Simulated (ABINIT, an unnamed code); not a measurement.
# CsPbBr3 (Pm-3m): changed settings of a GW run in ABINIT, part 2 of 2

Aim: change inputs of a GW run on CsPbBr3 (Pm-3m) and see what moves.

ABINIT 10.8.3; PBE and many-body steps on it, plane waves. Known limits of the many-body steps: not at the basis limit; no spin-orbit coupling; coarse k mesh.

So far. Step 3 (Base): The gap on the mesh goes from 1.69 eV to 3.40 eV, a correction of +1.71 eV. Step 4 (Broadening of the poles): Against G0W0 in ABINIT (2×2×2 mesh, 240 bands, screening to 141.5 eV, Godby-Needs plasmon pole), the gap moves by +0.000 eV.

## 5. Screening cutoff above the file's

Level of this step: G0W0 on PBE, plane waves, norm-conserving pseudopotentials (ABINIT).

The input, run.abi:

```
acell 3*1.0 Angstrom
rprim 
  5.948630820000 0.000000000000 0.000000000000
  0.000000000000 5.948630820000 0.000000000000
  0.000000000000 0.000000000000 5.948630820000
ntypat 3
znucl 55 82 35
natom 5
typat 1 2 3 3 3
xred 
  0.000000000000 0.000000000000 0.000000000000
  0.500000000000 0.500000000000 0.500000000000
  0.500000000000 0.500000000000 0.000000000000
  0.500000000000 0.000000000000 0.500000000000
  0.000000000000 0.500000000000 0.500000000000
pp_dirpath "pseudos"
pseudos "Cs.upf, Pb.upf, Br.upf"
ecut 34
ngkpt 2 2 2
nshiftk 1
shiftk 0 0 0
kptopt 1
chksymbreak 0
istwfk *1
occopt 1
irdwfk 1
optdriver 4
nband 240
gwcalctyp 0
ecutsigx 34
symsigma 1
nkptgw 2
kptgw 
  0.5000000000 0.5000000000 0.5000000000
  0.0000000000 0.0000000000 0.0000000000
bdgw 
  38 44
  39 44
ecuteps 20.8
irdscr 1
ppmodel 1
indata_prefix "in"
outdata_prefix "out"
tmpdata_prefix "tmp"
gwmem 10
```

Started as:

```console
OMP_NUM_THREADS=2 mpirun -n 2 abinit run.abi > log
```

The log of the run:

```text
.Version 10.8.3 of ABINIT. v10.8.2 released Aug 2026.

 Symmetries : space group Pm -3 m (#221); Bravais cP (primitive cubic)
[... echo of the input left out ...]
== DATASET  1 ==================================================================
-   mpi_nproc: 2, omp_nthreads: 2 (-1 if OMP is not activated)

--- !DatasetInfo
iteration_state: {dtset: 1, }
dimensions: {natom: 5, nkpt: 4, mband: 240, nsppol: 1, nspinor: 1, nspden: 1, mpw: 13512, }
cutoff_energies: {ecut:  34.0, pawecutdg:  -1.0, }
electrons: {nelect:   8.20000000E+01, charge:   0.00000000E+00, occopt:   1.00000000E+00, tsmear:   1.00000000E-02, }

 SIGMA: Calculation of the GW corrections

 Based on a program developped by R.W. Godby, V. Olevano, G. Onida, and L. Reining.
 Incorporated in ABINIT by V. Olevano, G.-M. Rignanese, and M. Torrent.
.Using double precision arithmetic ; gwpc =  8

[... cell and pseudopotentials left out ...]
--------------------------------------------------------------------------------

 ==== K-mesh for the wavefunctions ====
 Number of points in the irreducible wedge :     4
[... list of points left out ...]
 Together with 48 symmetry operations and time-reversal symmetry
 yields     8 points in the full Brillouin Zone.

 ==== Q-mesh for screening function ====
 Number of points in the irreducible wedge :     4
[... list of points left out ...]
 Together with 48 symmetry operations and time-reversal symmetry
 yields     8 points in the full Brillouin Zone.

 vcoul_init : cutoff-mode = AUXILIARY_FUNCTION
 q-points for optical limit:   1
     1)      0.000010    0.000020    0.000030
 setmesh: FFT mesh size selected  =    60x   60x   60
          total number of points  =       216000

 Number of electrons calculated from density =   82.0000; Expected =   82.0000
[...]
number of omega for Sigma on real axis              0
 max omega for Sigma on real axis  [eV]           0.00
 zcut for avoiding poles [eV]                     0.10

 EPSILON^-1 parameters (SCR file):
 dimension of the eps^-1 matrix on file            799
 dimension of the eps^-1 matrix used               799
 number of plane-waves for wavefunctions         13397
 number of bands                                   240
 number of q-points in IBZ                           4
 number of frequencies                               2
 number of real frequencies                          1
 number of imag frequencies                          1

 matrix elements of self-energy operator (all in [eV])

 Perturbative Calculation

--- !SelfEnergy_ee
iteration_state: {dtset: 1, }
kpoint     : [   0.500,    0.500,    0.500, ]
spin       : 1
KS_gap     :    1.690
QP_gap     :    3.396
Delta_QP_KS:    1.707
data: !SigmaeeData |
     Band     E0 <VxcDFT>   SigX SigC(E0)      Z dSigC/dE  Sig(E)    E-E0       E
       38   0.404 -14.484 -19.508   2.914   0.786  -0.273 -16.142  -1.658  -1.254
       39   0.404 -14.484 -19.508   2.914   0.786  -0.273 -16.142  -1.658  -1.254
       40   0.404 -14.484 -19.508   2.914   0.786  -0.273 -16.142  -1.658  -1.254
[...]
--- !SelfEnergy_ee
iteration_state: {dtset: 1, }
kpoint     : [   0.000,    0.000,    0.000, ]
spin       : 1
KS_gap     :    4.986
QP_gap     :    6.742
Delta_QP_KS:    1.757
data: !SigmaeeData |
     Band     E0 <VxcDFT>   SigX SigC(E0)      Z dSigC/dE  Sig(E)    E-E0       E
[...]
43   6.198  -6.375  -2.776  -3.166   0.842  -0.187  -6.010   0.365   6.563
       44   6.198  -6.375  -2.776  -3.166   0.842  -0.187  -6.010   0.365   6.563

== END DATASET(S) ==============================================================
================================================================================

 -outvars: echo values of variables after computation  --------
           etotal      0.0000000000E+00
            nband         240
             nkpt           4
          spgroup         221
 [... the other variables as echoed above ...]

 Calculation completed.
```

The run ended normally, though the input holds a fault or crude settings.

The fault put into this input: screening cutoff above the file's. It printed a gap of 3.40 eV, the value of the sound run: the program fell back on what its files hold, so an unchanged gap is no proof of convergence.

## 6. Side by side

```csv
run,mesh,bands,screening cutoff (eV),DFT gap (eV),gap on the mesh (eV),direct (eV),ε∞ used
base,2×2×2,240,141.5,1.690,3.396,3.396,9.08
broadening of the poles,2×2×2,240,141.5,1.690,3.396,3.396,9.08
```

## 7. What came out

```yaml
base: 3.396 eV
broadening_of_the_poles: 3.396 eV
known_limits: not at the basis limit; no spin-orbit coupling; coarse k mesh
```

What this shows: Broadening of the poles: no change against base (keys changed: zcut). Bands and cutoff are finite, so the gap is not at the basis limit. The miss can reach some tenths of an eV and take either sign; the mesh is an error of its own. In the G0W0 runs levels were corrected at 2 k points alone, so a gap called «on the mesh» is the least over those, and an edge elsewhere would be missed. The 2×2×2 mesh is coarse for this cell, which bears on the long-range parts of exchange and screening. Where an edge is built on 6p states of lead, bismuth or thallium, scalar-relativistic gaps usually stand too wide, by a few tenths to over one eV. This is the ideal cubic cell; many perovskites, halides above all, are cubic only on average, and local tilts or off-centring can widen the gap. The many-body steps are scalar-relativistic: spin-orbit coupling is not in them.

[Paths, hosts, dates, memory and timing lines, banners, echoed tables and standing remarks are left out of the program output.]

[Logs are printed without paths, hosts, clocks, repeated set-up lines and the standing remarks that a program may print on its own settings, such as how far it seeks lower states.]

[Runs of the session that timed out or met a known fault of the program may be left out.]

[Hosts, paths, dates, database ids (printed as entryN), source tags and the programs' standing remarks are cut or masked in the printed files.]

[G0W0 gaps are taken among the corrected bands and points alone; a level outside them can change the order at an edge.]

[Where the unnamed code stands beside ABINIT at settings called matched, ABINIT's density can come from a denser mesh and the files from another edition; pairs whose starting gaps differed by over 0.03 eV were left out, so agreement reads better than it is.]
